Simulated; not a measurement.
**BP (F-43m): V_P, q = +3**

Wanted: the geometry of V_P at charge +3 in BP (F-43m), and the states that it brings. We take a cell of 54 host atoms with 1 P taken out.

Main program and level: unnamed code; plane-wave PAW DFT, r2SCAN; relaxation and single points of a defect supercell at fixed charge in a uniform background.

## 1. Set-up

The cell holds 53 atoms: 27 B and 26 P. Cell: a = 9.623 Å, b = 9.623 Å, c = 9.623 Å, α = 60.0°, β = 60.0°, γ = 60.0°. It derives from BP (space group F-43m). Nearest the centre at fractional (0.250, 0.583, 0.583): B34 at 1.96 Å, B28 at 1.96 Å, B16 at 1.96 Å, B32 at 1.96 Å, P21 at 3.21 Å, P15 at 3.21 Å, P13 at 3.21 Å, P11 at 3.21 Å. The cell carries charge +3.

Coordinates:

```xyz
53
Lattice="0.0000 6.8046 6.8046 6.8046 0.0000 6.8046 6.8046 6.8046 0.0000" Properties=species:S:1:pos:R:3 pbc="T T T"
B     0.0000    0.0000    0.0000
P     3.4023    3.4023    3.4023
B     2.2682    2.2682    0.0000
P     5.6705    5.6705    3.4023
B     4.5364    4.5364    0.0000
P     7.9386    7.9386    3.4023
B     2.2682    0.0000    2.2682
P     5.6705    3.4023    5.6705
B     4.5364    2.2682    2.2682
B     6.8046    4.5364    2.2682
P    10.2068    7.9386    5.6705
B     4.5364    0.0000    4.5364
P     7.9386    3.4023    7.9386
B     6.8046    2.2682    4.5364
P    10.2068    5.6705    7.9386
B     9.0727    4.5364    4.5364
P    12.4750    7.9386    7.9386
B     0.0000    2.2682    2.2682
P     3.4023    5.6705    5.6705
B     2.2682    4.5364    2.2682
P     5.6705    7.9386    5.6705
B     4.5364    6.8046    2.2682
P     7.9386   10.2068    5.6705
B     2.2682    2.2682    4.5364
P     5.6705    5.6705    7.9386
B     4.5364    4.5364    4.5364
P     7.9386    7.9386    7.9386
B     6.8046    6.8046    4.5364
P    10.2068   10.2068    7.9386
B     4.5364    2.2682    6.8046
P     7.9386    5.6705   10.2068
B     6.8046    4.5364    6.8046
P    10.2068    7.9386   10.2068
B     9.0727    6.8046    6.8046
P    12.4750   10.2068   10.2068
B     0.0000    4.5364    4.5364
P     3.4023    7.9386    7.9386
B     2.2682    6.8046    4.5364
P     5.6705   10.2068    7.9386
B     4.5364    9.0727    4.5364
P     7.9386   12.4750    7.9386
B     2.2682    4.5364    6.8046
P     5.6705    7.9386   10.2068
B     4.5364    6.8046    6.8046
P     7.9386   10.2068   10.2068
B     6.8046    9.0727    6.8046
P    10.2068   12.4750   10.2068
B     4.5364    4.5364    9.0727
P     7.9386    7.9386   12.4750
B     6.8046    6.8046    9.0727
P    10.2068   10.2068   12.4750
B     9.0727    9.0727    9.0727
P    12.4750   12.4750   12.4750
```

The host's dielectric constants go in as inputs: 9.31 for the electrons alone, 9.42 with the ions, computed on the host (DFPT, PBEsol, on the r2SCAN cell), and a cell off the functional's own equilibrium shifts the ionic part.

The cell's shortest repeat is 9.6 Å.

## 2. Relaxing the atoms, r2SCAN

Each atom starts 0.05 Å or so off its site in a random direction: a symmetric start keeps its symmetry, and would miss off-centre moves and Jahn–Teller distortions. Forces are taken on a 2×2×2 shifted mesh. The cell holds 3 electrons fewer than the neutral one, with a uniform background that keeps it neutral on the whole.

The input, qp3.relax/input.yaml:

```yaml
crystal:
  lattice:
    - [0.0, 2.26818541, 2.26818541]
    - [2.26818541, 0.0, 2.26818541]
    - [2.26818541, 2.26818541, 0.0]
  atoms:
    - { symbol: B, position: [0.0, 0.0, 0.0] }
    - { symbol: P, position: [0.75, 0.75, 0.75] }
  supercell: [3, 3, 3]
  defects: [{ vacancy: 9 }]
total_charge: 3
basis:
  ecutwfc: 500
  xc_grid: 2
hamiltonian:
  xc: r2scan
  pseudopotentials: { kind: paw, paw: { folder: soft_1 } }
kpoints:
  mp_grid: { grid: [2, 2, 2], shift: [0.5, 0.5, 0.5] }
scf:
  occupations: { method: fixed }
  max_iter: 60
output:
  forces: true
  charged_corrections: { epsilon: 9.31, static_epsilon: 9.42 }
relax:
  f_tol: 0.02
  max_steps: 80
  random_displacement: { amplitude: 0.05, seed: 3617 }
checkpoint:
  write: "../qp3.relax.run"
  compress: false
  write_wavefunctions: true
  write_every: 100000
```

The run is started by

```bash
$ dft run input.yaml --threads 4 --pin off --max-ram 7536MiB --backend cpu --events-out ev --progress --plain --runs-dir out
```

Numbers of over 12 decimals in the logs are rounded to 6 here.

Log:

```text
[... repeated set-up lines and file paths are left out, and long positions are rounded to six places ...]
Engine: dft, x86_64-unknown-linux-gnu
Pseudopotentials: kind: paw
Pseudopotential: B, paw, valence charge 3, recommended cutoff 500 eV (meta_gga), soft_1/B.paw
Pseudopotential: P, paw, valence charge 5, recommended cutoff 500 eV (meta_gga), soft_1/P.paw
Functional definition: r2SCAN
  parameter k0 = 0.174
  parameter k1 = 0.065
  parameter a1 = 4.9479
  exchange = r2scan_x(k0 = k0, k1 = k1, a1 = a1)
  correlation = r2scan_c
Crystal: 53 atoms, lattice volume = 630.129 Å³
Basis set: ecut = 500 eV, 16049 PW (Γ), exchange–correlation on 144×144×144 points (8 copies of the dense FFT grid, shifted against one another)
Bands: 157, of which v1, the nominal top of the filled ones, is band 104 counted from 1 (103 counted from 0)
Symmetry: 1 space group operations
k-points: 4 of 8 (time reversal used)
Non-local potential: B, projectors of the file, l = 0: 2, l = 1: 2, l = 2: 1
Non-local potential: P, projectors of the file, l = 0: 2, l = 1: 2, l = 2: 1
PAW form: soft (Blöchl's): semilocal exchange-correlation on the pseudo side does not see the compensation charge
PAW frozen core: B, regenerated for the run's functional (the file was generated under x = pbe(κ = 0.804, μ = 0.219515), c = pbe(β = 0.066725))
PAW frozen core: P, regenerated for the run's functional (the file was generated under x = pbe(κ = 0.804, μ = 0.219515), c = pbe(β = 0.066725))
PAW one-centre angular grid: B, 302 points (default); XC on 223 of its mesh's 2233 points in the sphere
PAW one-centre angular grid: P, 302 points (default); XC on 160 Gauss nodes
Initial density: superposition of atomic densities (chi_scale 0.1, normalization cell, long waves kept (reshape's long-wave potential 0.02 eV rms))
Initial wavefunctions: pseudopotential atomic-orbital guess
Functional: x = r2scan, c = r2scan; τ floored in thin density (d = 2e-4 eV/Å³)
SCF iter   1: F=—  HF=-24020.414399 eV  |F-HF|=—  |Δ(HF+E_count)|=         —  Δρ=8.58e-2  dr2=5.40e1  dr2_τ=5.07e0  ethr=3.10e-3  ⟨swp⟩=6.0  Hψ=2475  notcnv=0  defer=196
preconditioner: auto → Resta (q_TF=auto, 2.268 Å⁻¹)  ε∞=4.5  [insulator: Δε(μ)=0.102 eV  Ē_g=11.460 eV  n_scr=136 (ndim 8)  ℏωp=21.3 eV  f_vac=0.000  ε∞_Penn≈4.5]
SCF iter   2: F=—  HF=-24010.988924 eV  |F-HF|=—  |Δ(HF+E_count)|=    9.43e0  Δρ=4.15e-2  dr2=1.05e1  dr2_τ=2.65e-1  ethr=3.10e-3  ⟨swp⟩=3.0  Hψ=1100  notcnv=0  defer=203
SCF iter   3: F=—  HF=-24010.107949 eV  |F-HF|=—  |Δ(HF+E_count)|=   8.81e-1  Δρ=1.21e-2  dr2=1.27e0  dr2_τ=5.43e-2  ethr=3.10e-3  ⟨swp⟩=3.0  Hψ=743  notcnv=0  defer=204
SCF iter   4: F=—  HF=-24010.037307 eV  |F-HF|=—  |Δ(HF+E_count)|=   7.06e-2  Δρ=2.84e-3  dr2=6.69e-2  dr2_τ=2.79e-3  ethr=6.11e-4  ⟨swp⟩=3.2  Hψ=922  notcnv=0  defer=204
SCF iter   5: F=—  HF=-24010.049795 eV  |F-HF|=—  |Δ(HF+E_count)|=   1.25e-2  Δρ=7.00e-4  dr2=2.20e-3  dr2_τ=2.11e-4  ethr=3.21e-5  ⟨swp⟩=3.2  Hψ=913  notcnv=0  defer=204
SCF iter   6: F=—  HF=-24010.050848 eV  |F-HF|=—  |Δ(HF+E_count)|=   1.05e-3  Δρ=1.80e-4  dr2=3.46e-4  dr2_τ=2.08e-5  ethr=1.06e-6  ⟨swp⟩=2.2  Hψ=1016  notcnv=0  defer=204
SCF iter   7: F=—  HF=-24010.050853 eV  |F-HF|=—  |Δ(HF+E_count)|=   5.23e-6  Δρ=3.89e-5  dr2=1.88e-5  dr2_τ=8.40e-7  ethr=1.67e-7  ⟨swp⟩=2.0  Hψ=714  notcnv=0  defer=204
SCF iter   8: F=-24010.050853 eV  HF=-24010.050854 eV  |F-HF|=5.71e-7  |Δ(HF+E_count)|=   2.83e-7  Δρ=1.08e-5  dr2=1.21e-6  dr2_τ=6.47e-8  ethr=4.81e-9  ⟨swp⟩=5.0  Hψ=1954  notcnv=0
SCF 1 converged in 8 iterations: F = -24010.050853 eV  dr2 = 1.21e-6
  greatest PAW one-centre occupation: 0.765 electrons in one spin orbital (limit 2), on the P atom at site 30 (counted from 0), in its partial waves of l = 0
relax step   1: F+E_penalty+E_count = -24010.05085316 eV  Δ(F+E_penalty+E_count) = +0.000e0 eV  max|allowed force component| = 1.844e0 eV/Å  Δτ_max = 0.0000 Å  (8 SCF iters, dr2 threshold 1.00e-5 eV, accepted)
[... the SCF cycles and remarks between the steps are left out from here to the last step ...]
relax step   2: F+E_penalty+E_count = -24011.39224823 eV  Δ(F+E_penalty+E_count) = -1.341e0 eV  max|allowed force component| = 9.288e-1 eV/Å  Δτ_max = 0.1479 Å  (8 SCF iters, dr2 threshold 1.00e-4 eV, accepted)
relax step   3: F+E_penalty+E_count = -24012.22470285 eV  Δ(F+E_penalty+E_count) = -8.325e-1 eV  max|allowed force component| = 3.794e-1 eV/Å  Δτ_max = 0.1778 Å  (6 SCF iters, dr2 threshold 5.39e-5 eV, accepted)
relax step   4: F+E_penalty+E_count = -24012.07113110 eV  Δ(F+E_penalty+E_count) = +1.536e-1 eV  max|allowed force component| = 7.731e-1 eV/Å  Δτ_max = 0.1942 Å  (6 SCF iters, dr2 threshold 2.40e-5 eV, rejected (line search))
relax step   5: F+E_penalty+E_count = -24012.33307409 eV  Δ(F+E_penalty+E_count) = -1.084e-1 eV  max|allowed force component| = 5.564e-2 eV/Å  Δτ_max = 0.0769 Å  (8 SCF iters, accepted)
relax step   6: F+E_penalty+E_count = -24012.33436702 eV  Δ(F+E_penalty+E_count) = -1.293e-3 eV  max|allowed force component| = 1.382e-2 eV/Å  Δτ_max = 0.0074 Å  (6 SCF iters, accepted)
relax step   7: F+E_penalty+E_count = -24012.33445326 eV  Δ(F+E_penalty+E_count) = -8.624e-5 eV  max|allowed force component| = 5.080e-3 eV/Å  Δτ_max = 0.0007 Å  (4 SCF iters, accepted)
relax step   8: F+E_penalty+E_count = -24012.33447149 eV  Δ(F+E_penalty+E_count) = -1.823e-5 eV  max|allowed force component| = 4.545e-3 eV/Å  Δτ_max = 0.0003 Å  (3 SCF iters, accepted)
relax step   9: F+E_penalty+E_count = -24012.33450400 eV  Δ(F+E_penalty+E_count) = -3.251e-5 eV  max|allowed force component| = 6.101e-3 eV/Å  Δτ_max = 0.0006 Å  (4 SCF iters, accepted)
relax step  10: F+E_penalty+E_count = -24012.33450753 eV  Δ(F+E_penalty+E_count) = -3.531e-6 eV  max|allowed force component| = 2.089e-2 eV/Å  Δτ_max = 0.0025 Å  (5 SCF iters, accepted)
relax step  11: F+E_penalty+E_count = -24012.33459155 eV  Δ(F+E_penalty+E_count) = -8.401e-5 eV  max|allowed force component| = 7.942e-3 eV/Å  Δτ_max = 0.0012 Å  (4 SCF iters, dr2 threshold 4.37e-7 eV, accepted)
relax step  12: F+E_penalty+E_count = -24012.33459155 eV  Δ(F+E_penalty+E_count) = -7.749e-9 eV  max|allowed force component| = 7.927e-3 eV/Å  Δτ_max = 0.0000 Å  (2 SCF iters, accepted)
relax step  13: F+E_penalty+E_count = -24012.33463950 eV  Δ(F+E_penalty+E_count) = -4.794e-5 eV  max|allowed force component| = 6.601e-3 eV/Å  Δτ_max = 0.0006 Å  (4 SCF iters, accepted)
SCF iter   1: F=—  HF=-24012.335147 eV  |F-HF|=—  |Δ(HF+E_count)|=         —  Δρ=5.61e-4  dr2=1.76e-3  dr2_τ=2.31e-4  ethr=1.03e-5  ⟨swp⟩=4.8  Hψ=1177  notcnv=0  defer=204
SCF iter   2: F=—  HF=-24012.334938 eV  |F-HF|=—  |Δ(HF+E_count)|=   2.09e-4  Δρ=2.93e-4  dr2=4.19e-4  dr2_τ=2.79e-6  ethr=8.45e-7  ⟨swp⟩=1.2  Hψ=661  notcnv=0  defer=204
SCF iter   3: F=—  HF=-24012.334846 eV  |F-HF|=—  |Δ(HF+E_count)|=   9.17e-5  Δρ=2.44e-5  dr2=3.44e-6  dr2_τ=5.11e-7  ethr=2.01e-7  ⟨swp⟩=2.2  Hψ=820  notcnv=0  defer=204
SCF iter   4: F=—  HF=-24012.334649 eV  |F-HF|=—  |Δ(HF+E_count)|=   1.97e-4  Δρ=9.09e-6  dr2=3.28e-7  dr2_τ=9.28e-9  ethr=1.65e-9  ⟨swp⟩=3.0  Hψ=1085  notcnv=0  defer=204
SCF iter   5: F=-24012.334649 eV  HF=-24012.334649 eV  |F-HF|=2.29e-9  |Δ(HF+E_count)|=   1.36e-7  Δρ=2.33e-6  dr2=2.85e-8  dr2_τ=1.05e-9  ethr=4.81e-11  ⟨swp⟩=5.0  Hψ=2002  notcnv=0
SCF 14 converged in 5 iterations: F = -24012.334649 eV  dr2 = 2.85e-8
relax step  14: F+E_penalty+E_count = -24012.33464924 eV  Δ(F+E_penalty+E_count) = -9.740e-6 eV  max|allowed force component| = 1.467e-2 eV/Å  Δτ_max = 0.0029 Å  (5 SCF iters, accepted)
NSCF: frozen V_eff on 4 k-points
the band table was solved once a step of the walk had ended and its energy, with any forces and stress, was formed, with the checks that follow a solve (3933 applications of the Hamiltonian). They found nothing against the state; [...]
iter 1 solved again at ethr=1.37e-11 eV; its pass at ethr=3.10e-3 eV (dr2=2.84e-8 eV) is discarded
SCF iter   1: F=—  HF=-24012.334649 eV  |F-HF|=—  |Δ(HF+E_count)|=         —  Δρ=2.33e-6  dr2=2.85e-8  dr2_τ=1.06e-9  ethr=1.37e-11  ⟨swp⟩=1.0  Hψ=1752  notcnv=0
SCF iter   2: F=-24012.334649 eV  HF=-24012.334649 eV  |F-HF|=3.55e-9  |Δ(HF+E_count)|=   5.26e-9  Δρ=1.38e-6  dr2=8.03e-9  dr2_τ=8.66e-11  ethr=1.37e-11  ⟨swp⟩=3.0  Hψ=1376  notcnv=0
SCF 15 converged in 2 iterations: F = -24012.334649 eV  dr2 = 8.03e-9
NSCF: frozen V_eff on 4 k-points
the band table was solved once a step of the walk had ended and its energy, with any forces and stress, was formed, with the checks that follow a solve (2461 applications of the Hamiltonian). They found nothing against the state; [...]
SCF converged after 2 iterations
Free energy (F): -24012.334649 eV
Harris-Foulkes:  -24012.334649 eV  (|F-HF|=3.55e-9)
Internal energy: -24012.334649 eV  (E = F + TS)
E sigma→0 (E₀):  -24012.334649 eV
Fermi energy:    8.360478 eV
--- Per-component energies (eV) ---
  E_band       = 411.149809
  E_kinetic    = 3126.608690
  E_local      = -1956.109197  (includes V_loc(G=0)·N_el)
  E_nonlocal   = 1016.204368
  E_hartree    = 593.912218
  E_xc         = -2635.454556
  E_vxc        = -2825.055036  (∫ρ·V_xc dr)
  E_paw        = -16863.836589  (= ΣΔE_a)
  E_vpaw       = -266.451654  (= ΣTr[D̂ρ^β])
  E_aug_tail   = 0.000007  (compensation charges beyond the density's cutoff)
  E_vtau       = 128.128028  (kinetic-family band-sum trace: ∫τ·v_τ [+ j·A + Jᵃ·Aᵃ] dr)
  E_ewald      = -7290.799752
  E_core_change = -2.859838  (= ΣΔE_core)
  E_smearing   = -0.000000  (= −TS)
  E_closure    = 0.000000  (closes the sum)
  E_deformation_potential = 47.581273  (in the stress; not in F)
  Σ components = -24012.334649   (vs F -24012.334649, Δ=0.00e0)
--- Forces (eV/Å), atoms counted from 1 ---
  atom   1  B      0.00515639    -0.01299337     0.00820321
  atom   2  P     -0.00374437     0.01323405    -0.00558976
  [... 5 atoms left out ...]
  atom   8  P     -0.00341449     0.00439374    -0.00546601
  [... 2 atoms left out ...]
  atom  11  P     -0.00379930     0.00765213    -0.00453144
  [... 1 atom left out ...]
  atom  13  P      0.00099932     0.00152203    -0.00085272
  [... 1 atom left out ...]
  atom  15  P     -0.00145940     0.00993571    -0.00226975
  atom  16  B      0.00036778     0.00090608    -0.00034904
  [... 4 atoms left out ...]
  atom  21  P      0.00078408     0.00228469    -0.00304552
  [... 3 atoms left out ...]
  atom  25  P     -0.00312640     0.00235564    -0.00182844
  [... 2 atoms left out ...]
  atom  28  B      0.00041903    -0.00088611     0.00057434
  [... 3 atoms left out ...]
  atom  32  B     -0.00008045     0.00054014     0.00053649
  [... 1 atom left out ...]
  atom  34  B      0.00124852    -0.00378702     0.00177780
  [... 19 atoms left out ...]
  max |Σ_I F_I| component: 2.77e-3 eV/Å
--- Charged-cell corrections in eV (Makov–Payne, q = +3.000 e, ε = 9.420) ---
  F (periodic)     = -24012.334649  (uncorrected; the corrections below are reported, never added to it)
  E_corr1          = +2.317447  (monopole, q²α_M/2εL)
  F Makov-Payne    = -24010.017202  (F + E_corr1; no measured alignment; for a localised charge, not one spread in a band: unchecked)
  no potential alignment in this run, which stands beside a crystal: run the host's input off dft write-host-input, and read the two finished runs by dft place-levels (neither reads a slab, a wire or a sheet, whose cell leaves a vacuum)
--- Band table (eV) ---
  k-point 0: bands = ["-7.1938", "-6.1940", "-5.6001", "-5.5997", [... 149 left out ...] "15.1355", "15.1423", "15.1895", "15.5693"]
  k-point 1: bands = ["-6.8596", "-6.5215", "-6.1622", "-5.9077", [... 149 left out ...] "15.1386", "15.2294", "15.2820", "15.4225"]
  [... further k-points left out ...]
--- Relaxed structure (14 steps of the walk, 13 accepted, 0 SCFs on fresh bases) ---
  F+E_penalty+E_count = -24012.33464924 eV   max|allowed force component| = 1.467e-2 eV/Å
  atoms:
    - { symbol: B, position: [-2.416602780800541e-5, -0.001399, 0.000384] }
    - { symbol: P, position: [0.249955, 0.250193, 0.249591] }
    [... 5 atoms left out ...]
    - { symbol: P, position: [0.248004, 0.580824, 0.251054] }
    [... 2 atoms left out ...]
    - { symbol: P, position: [0.247959, 0.580922, 0.919414] }
    [... 1 atom left out ...]
    - { symbol: P, position: [0.247765, 0.919321, 0.251408] }
    [... 1 atom left out ...]
    - { symbol: P, position: [0.247526, 0.919721, 0.580663] }
    - { symbol: B, position: [-0.043992, 0.681012, 0.681252] }
    [... 4 atoms left out ...]
    - { symbol: P, position: [0.586583, 0.250949, 0.580955] }
    [... 3 atoms left out ...]
    - { symbol: P, position: [0.586427, 0.580473, 0.251713] }
    [... 2 atoms left out ...]
    - { symbol: B, position: [0.348285, 0.288274, 0.681423] }
    [... 3 atoms left out ...]
    - { symbol: B, position: [0.348101, 0.680999, 0.289177] }
    [... 1 atom left out ...]
    - { symbol: B, position: [0.348384, 0.681258, 0.681535] }
    [... 19 atoms left out ...]
```

It took 5.2 min on 4 threads of Intel Xeon Platinum 8259CL at 2.50GHz (Skylake/Cascade Lake), shared host; peak memory 2.9 GiB.

The steps of the relaxation:

```csv
step,energy less that of the first step (eV),largest force component (eV/Å)
1,0.0000,1.8436
2,-1.3414,0.9288
3,-2.1738,0.3794
4,-2.0203,0.7731
5,-2.2822,0.0556
6,-2.2835,0.0138
7,-2.2836,0.0051
8,-2.2836,0.0045
9,-2.2837,0.0061
10,-2.2837,0.0209
11,-2.2837,0.0079
12,-2.2837,0.0079
13,-2.2838,0.0066
14,-2.2838,0.0147
```

Relaxation step 4 was tried and not accepted.

The atoms that moved most (Å, from the sites as typed, ahead of the random displacement, the mean shift of all atoms taken out):

```
atom      dx      dy      dz  length
 B34   0.205   0.203   0.205   0.354
 B28  -0.202   0.201  -0.202   0.349
 B16   0.201  -0.201  -0.198   0.347
 B32  -0.198  -0.201   0.201   0.347
 P15   0.007  -0.036   0.007   0.037
  P4  -0.007  -0.034  -0.007   0.035
 P51   0.006  -0.007   0.032   0.033
 P13   0.032  -0.007   0.006   0.033
```

The largest force component ends at 0.0147 eV/Å, within the tolerance of 0.02 eV/Å. The energy fell by 2.28 eV, counted from the randomly displaced start.

Neighbours of the ideal centre at the end:

```csv
atom,distance (Å)
B16,2.310
B32,2.311
B34,2.314
B28,2.318
P15,3.213
P11,3.213
P47,3.213
P51,3.213
P13,3.214
P27,3.214
P25,3.215
P6,3.218
P45,3.218
P21,3.219
P8,3.219
P4,3.223
```

(Part 1 of 2 ends here.)

[Logs are printed without paths, hosts, clocks, repeated set-up lines and the standing remarks that a program may print on its own settings, such as how far it seeks lower states.]

[Hosts, paths, dates, database ids (printed as entryN), source tags and the programs' standing remarks are cut or masked in the printed files.]

[A defect's name tells the site on which it was built; relaxed atoms can leave that site.]

[For some hosts the program warned that the k-mesh of the response run may be too coarse for force constants and the static dielectric constant; such warnings are not shown here.]
